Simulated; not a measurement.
# The substitutional impurity Ge_Ca in CaO (Fm-3m) at charge +2, part 2 of 2

Aim: the structure, spin and electronic states of Ge_Ca in CaO (Fm-3m) with charge +2. The model is a cell of 54 host atoms with 1 Ca taken out and 1 Ge put in.

Plane-wave PAW DFT, r2SCAN; relaxation and single points of a defect supercell at fixed charge in a uniform background.

So far: Starting point; Relaxing the atoms, r2SCAN.

## 3. Single point

Level of this step: plane-wave PAW DFT, r2SCAN; single point of a charged defect supercell on the structure relaxed with r2SCAN; PAW set soft_1.

Defect states can disperse in a cell of this size, so the energy is taken again at a 2×2×2 shifted mesh, on the relaxed structure. This run also reports how far each state near the gap is spread.

The sampling is now a 2×2×2 shifted mesh.

qp2.point/input.yaml reads:

```yaml
crystal:
  checkpoint: "../qp2.relax.run"
  host: checkpoint
total_charge: 2
basis:
  ecutwfc: 500
  xc_grid: 2
hamiltonian:
  xc: r2scan
  pseudopotentials: { kind: paw, paw: { folder: soft_1 } }
kpoints:
  mp_grid: { grid: [2, 2, 2], shift: [0.5, 0.5, 0.5] }
scf:
  occupations: { method: fermi_dirac, width: 0.01 }
  max_iter: 80
output:
  forces: true
  eigenvalues: true
  charged_corrections:
    epsilon: 3.85
    static_epsilon: 16.67
    defect_position: [0.666667, 0.666667, 0.333333]
  eigenstates: { localisation: true }
  populations: true
  band_densities: [{ bands: [v1, v1] }, { bands: [c1, c1] }]
  write_density: true
  write_potential: true
  volumetric_format: npy
checkpoint:
  read: "../qp2.relax.run"
  write: "../qp2.point.run"
  compress: false
  write_wavefunctions: false
  write_every: 100000
```

Started as:

```
dft run input.yaml --threads 4 --pin off --max-ram 15073MiB --backend cpu --events-out ev --progress --plain --runs-dir out
```

Numbers of over 12 decimals in the logs are rounded to 6 here.

Output:

```text
[...]
crystal.checkpoint: the structure is that of <dir>, a `relax` run, at its step 6: its result, under r2scan at a charge of 2 e; 54 atoms read, 0 with a starting moment; crystal.structure_sha256 for this input is
[...]
Crystal: 54 atoms, lattice volume = 744.345 Å³
Basis set: ecut = 500 eV, 18883 PW (Γ), exchange–correlation on 150×150×150 points (8 copies of the dense FFT grid, shifted against one another)
Bands: 271, of which v1, the nominal top of the filled ones, is band 217 counted from 1 (216 counted from 0)
Symmetry: 1 space group operations
[...]
k-points: 4 of 8 (time reversal used)
[...]
Stability of the state it starts from, as read at its close in the unpolarized treatment: not read negative (Ritz values of 1 − χ₀K, real part plus size of imaginary part, from 1.0 to 1.7, by its mixing steps under no symmetry)
[...]
SCF iter   6: F=-67135.930535 eV  HF=-67135.930536 eV  |F-HF|=3.18e-8  |Δ(HF+E_count)|=   1.80e-7  Δρ=2.33e-6  dr2=3.16e-8  dr2_τ=3.85e-9  ethr=2.30e-11  ⟨swp⟩=18.2  Hψ=8668  notcnv=0
SCF 1 converged in 6 iterations: F = -67135.930535 eV  dr2 = 3.16e-8
[...]
SCF converged after 6 iterations
Free energy (F): -67135.930535 eV
[...]
Internal energy: -67135.930535 eV  (E = F + TS)
E sigma→0 (E₀):  -67135.930535 eV
Fermi energy:    9.354275 eV
[...]
--- Forces (eV/Å), atoms counted from 1 ---
  atom   1  Ca     0.00528358     0.00430455    -0.00106966
  atom   2  O      0.00333645     0.00179482    -0.00153200
  [... 6 atoms left out ...]
  atom   9  Ca     0.00674465    -0.00752877    -0.00040982
  [... 5 atoms left out ...]
  atom  15  Ca    -0.00552205    -0.00486873    -0.00426940
  [... 12 atoms left out ...]
  atom  28  O     -0.00116956    -0.00240777    -0.02500347
  [... 3 atoms left out ...]
  atom  32  O     -0.00130799    -0.02423720    -0.00215200
  [... 1 atom left out ...]
  atom  34  O      0.02498464     0.00015615     0.00142661
  [... 9 atoms left out ...]
  atom  44  O     -0.02389052    -0.00282327    -0.00176362
  [... 1 atom left out ...]
  atom  46  O      0.00191838     0.02372522     0.00199700
  atom  47  Ca     0.00054177    -0.00747931     0.00519794
  [... 2 atoms left out ...]
  atom  50  O      0.00143024     0.00129817     0.02369221
  atom  51  Ge     0.00072911    -0.00162339    -0.00029482
  [... 3 atoms left out ...]
  max |Σ_I F_I| component: 5.39e-2 eV/Å
--- Charged-cell corrections in eV (Makov–Payne, q = +2.000 e, ε = 3.850 of the electrons, 16.670 with the ions) ---
[...]
E_corr1          = +2.383980  (monopole, q²α_M/2εL)
  F Makov-Payne    = n/a  (the rows are of the electrons' constant alone; dft place-levels tells what screens the charge)
[...]
--- Band table (eV) ---
[...]
[... further k-points left out ...]
--- Löwdin populations: 54 sites ---
  site symbol       q [e]
     0     Ca      8.3266
     1      O      7.3569
  [... 6 atoms left out ...]
     8     Ca      8.3286
  [... 5 atoms left out ...]
    14     Ca      8.3286
  [... 12 atoms left out ...]
    27      O      7.1285
  [... 3 atoms left out ...]
    31      O      7.1288
  [... 1 atom left out ...]
    33      O      7.1286
  [... 9 atoms left out ...]
    43      O      7.1286
  [... 1 atom left out ...]
    45      O      7.1287
    46     Ca      8.3286
  [... 2 atoms left out ...]
    49      O      7.1286
    50     Ge     12.7233
  [... 3 atoms left out ...]
  spilling = 0.017059 (of n_electrons = 434.000000)
--- Band densities, each state counted as filled ---
  window                                       electrons  max residual (eV)  cut levels
  bands: [v1, v1]                               2.000000             1.4e-9           1
  bands: [c1, c1]                               2.000000             3.8e-4           0
```

Elapsed: 1.7 min, on 4 threads of Arm Neoverse V2, shared host; peak memory 4.7 GiB.

The column dr2 measures how far the density is from self-consistency, as an energy; F and HF (Harris–Foulkes) agree once it is small.

Under r2SCAN at a 2×2×2 shifted mesh the largest force component on this structure is 0.03 eV/Å.

From eigenstates.tsv, first k-point; energies on the run's zero. The participation number counts the atoms that a state is spread over, of 54; bands count from 0.

```
spin  band  energy (eV)  occupation  participation  largest share on  share
both   211        7.122        2.00           18.0               O26   0.11
both   212        7.122        2.00           18.0               O26   0.11
both   213        7.144        2.00           20.9               O20   0.07
both   214        7.231        2.00           22.5               O52   0.07
both   215        7.374        2.00           23.2               O40   0.06
both   216        7.374        2.00           23.2               O52   0.06
both   217       11.328        0.00           15.0              Ge51   0.20
both   218       12.111        0.00           39.6               Ca7   0.05
both   219       12.111        0.00           39.6               Ca1   0.05
both   220       12.183        0.00           38.7               Ca1   0.05
both   221       12.571        0.00           43.2               Ca3   0.03
```

Under r2SCAN at the first k-point of a 2×2×2 shifted mesh, the highest filled state is spread over 23 of 54 atoms, and the lowest empty one, 3.95 eV above it, is spread over 15 of 54 atoms.

Valence electrons by atom (Löwdin), nearest atoms first, with the excess over far atoms of the same element, which can also hold differences between inequivalent host sites (the log counts sites from 0):

```
atom  distance from the centre (Å)  electrons  excess
Ge51                          0.01     12.723       -
 O46                          2.01      7.129  -0.228
 O44                          2.01      7.129  -0.228
 O50                          2.02      7.129  -0.228
 O28                          2.02      7.129  -0.228
 O34                          2.02      7.129  -0.228
 O32                          2.02      7.129  -0.228
 Ca9                          3.37      8.329  -0.003
```

Smooth density of the highest filled band in the ac plane at fractional y = 0.667, through the centre, with atoms of Ca and Ge within 0.45 Å of it.

Values in units of 1e-3 Å⁻³, 13 rows by 16 columns, each cell a mean:
```
0.8 0.4 0.3 0.4 0.3 1.0 1.2 0.2 0.3 0.2 0.3 1.0 0.4 0.9 0.8 0.4
0.3 0.2 0.2 0.6 0.5 0.3 0.5 0.2 0.4 0.5 0.1 0.2 0.2 0.5 1.3 0.7
0.3 0.7 0.4 0.1 0.3 0.3 1.1 1.1 0.3 0.2 0.2 0.3 0.5 0.2 0.3 0.5
0.5 0.4 0.5 0.3 0.6 0.7 0.5 1.1 0.7 0.5 0.7 0.2 0.3 0.3 0.4 1.3
1.5 0.6 0.4 0.5 0.5 0.7 0.4 0.2 0.3 0.2 0.6 0.9 0.3 0.5 0.4 0.7
0.5 0.3 0.5 1.3 1.0 0.3 0.2 0.2 0.5 0.5 0.1 0.2 0.2 0.9 1.4 0.6
0.2 0.4 0.2 0.4 0.8 0.4 0.3 0.4 0.2 0.4 0.2 0.1 0.1 0.2 0.7 0.6
0.3 0.4 0.4 0.2 0.6 0.4 0.2 0.6 0.3 0.1 0.0 0.1 0.2 0.1 0.1 0.6
0.7 0.2 0.2 0.1 0.4 0.8 0.3 0.1 0.1 0.0 0.1 0.0 0.1 0.1 0.1 0.6
0.7 0.4 0.2 0.4 0.2 0.5 0.5 0.1 0.1 0.2 0.0 0.0 0.1 0.5 0.4 0.2
0.6 0.7 0.2 0.3 0.4 0.2 0.7 0.5 0.1 0.1 0.1 0.3 0.3 0.3 0.5 0.2
0.5 1.4 1.1 0.3 0.4 0.3 1.0 1.4 0.5 0.1 0.1 0.2 0.6 0.4 0.2 0.2
0.7 0.4 0.6 0.4 1.1 1.3 0.5 0.6 0.4 0.5 0.8 0.4 0.2 0.2 0.2 0.5
```
Columns run along a (10.2 Å), rows up along c (10.2 Å). Atoms in or near the plane, at fractional coordinates: Ca at (0.00, 0.00), Ca at (0.00, 0.33), Ca at (0.00, 0.67), Ca at (0.33, 0.00), Ca at (0.33, 0.33), Ca at (0.33, 0.67), Ca at (0.67, 0.00), Ge at (0.67, 0.33), Ca at (0.67, 0.67).

Smooth density of the lowest empty band in the ac plane at fractional y = 0.667, through the centre, with atoms of Ca and Ge within 0.45 Å of it.

Ten even steps from '_' (-0.49 Å⁻³) to '@' (0.14 Å⁻³), each cell a mean:
```
##########################################################
##########################################################
##########################################################
##########################################################
##########################################################
##########################################################
##########################################################
##########################################################
##########################################################
##########################################################
##########################################################
##########################################################
################################%%%%%%####################
################################%%@@@@%%%%################
################################%%@@@@@@@@%%##############
################################%%@@**__**@@%%############
################################%%%%@@++++@@@@%%##########
##################################%%%%@@@@@@%%%%##########
######################################%%%%%%%%############
##########################################################
##########################################################
##########################################################
##########################################################
##########################################################
```
Columns run along a (10.2 Å), rows up along c (10.2 Å). Atoms in or near the plane, at fractional coordinates: Ca at (0.00, 0.00), Ca at (0.00, 0.33), Ca at (0.00, 0.67), Ca at (0.33, 0.00), Ca at (0.33, 0.33), Ca at (0.33, 0.67), Ca at (0.67, 0.00), Ge at (0.67, 0.33), Ca at (0.67, 0.67).

Valence density in the ac plane at fractional y = 0.667, through the centre, with atoms of Ca and Ge within 0.45 Å of it. It is the smooth field of the valence electrons, not physical close to the nuclei.

Values in e/Å³, 13 rows by 16 columns, each cell a mean:
```
 4  1  0  0  1  4  3  0  0  0  3  3  1  0  0  2
 0  0  0  0  0  0  0  0  0  0  0  0  0  0  0  0
 0  0  0  0  0  0  0  0  0  0  0  0  0  0  0  0
 2  0  0  0  2  3  1  0  0  1  3  1  0  0  1  3
 5  1  0  0  2  5  3  0  0  1  4  4  1  0  0  3
 1  1  0  0  0  1  1  0  0  0  0  1  0  0  0  0
 0  0  0  0  0  0  0  0  0  0  0  0  0  0  0  0
 1  0  0  0  2  2  0  0  0  1  2  0  0  0  1  2
 5  1  0  0  2  6  2  0  0  1 22 10  0  0  1  4
 2  1  0  0  0  2  2  0  0  0  1  3  0  0  0  1
 0  0  0  0  0  0  0  0  0  0  0  0  0  0  0  0
 0  0  0  0  1  0  0  0  0  1  1  0  0  0  0  1
 4  1  0  0  3  5  1  0  0  2  5  3  0  0  1  4
```
Columns run along a (10.2 Å), rows up along c (10.2 Å). Atoms in or near the plane, at fractional coordinates: Ca at (0.00, 0.00), Ca at (0.00, 0.33), Ca at (0.00, 0.67), Ca at (0.33, 0.00), Ca at (0.33, 0.33), Ca at (0.33, 0.67), Ca at (0.67, 0.00), Ge at (0.67, 0.33), Ca at (0.67, 0.67).

From the caveats of place-levels on the r2SCAN run of this state at a 2×2×2 shifted mesh, each cut to its opening words:

- charge +2: it parts from the run at its places by a charge that spreads by about 2.6 Å along one vector (1.4 Å or more is wide), by its potential at epsilon 3.85, taken [...]
- charge +2: its alignment with the host at atomic sites is doubtful: the cell is too small to show whether the defect's potential has decayed: take a larger one

## 4. Summary of results

| Item | Value |
| --- | --- |
| charge | +2 |
| total moment | none, the run has no spin polarisation |
| energy gained in the first finished relaxation of this state as set up | 3.64 eV, from the randomly displaced start |
| largest displacement from the ideal sites | 0.38 Å |
| neighbours of Ge51 | O 2.02, O 2.02, O 2.02, O 2.02, O 2.02, O 2.02 Å |
| move of Ge51 off its site | 0.00 Å |
| highest filled state at the first k-point | spread over 23 of 54 atoms |
| lowest empty state at the first k-point | 3.95 eV above it, spread over 15 of 54 atoms |

**Reading.** At charge +2 the cell relaxes by 3.64 eV from its start (a figure that depends in part on that start) in its first finished relaxation; after the last one (r2SCAN) atoms stand up to 0.38 Å from the ideal sites; at the first k-point the highest filled state is spread over 23 of 54 atoms and the lowest empty one lies 3.95 eV above it. place-levels (r2SCAN) holds charge +2 at 0 μB, and puts (+2/+1) at 2.16 eV (no change of the lowest state) above the valence top, with a gap of 4.20 eV. The energy fell by 3.636 eV from the randomly displaced start; against the sites as typed, O28 ends farthest off, by 0.38 Å, once the mean shift is taken out. Against a neutral run at the same places, place-levels reads the difference in charge as wide (2.58 Å where it is widest against the cell, wide from 1.44 Å); the carrier so read can be that of either run. Limits: r2SCAN makes the gap too small and tends to spread out bound carriers.

[Logs are printed without paths, hosts, clocks, repeated set-up lines and the standing remarks that a program may print on its own settings, such as how far it seeks lower states.]

[Hosts, paths, dates, database ids (printed as entryN), source tags and the programs' standing remarks are cut or masked in the printed files.]

[A defect's name tells the site on which it was built; relaxed atoms can leave that site.]

[For some hosts the program warned that the k-mesh of the response run may be too coarse for force constants and the static dielectric constant; such warnings are not shown here.]
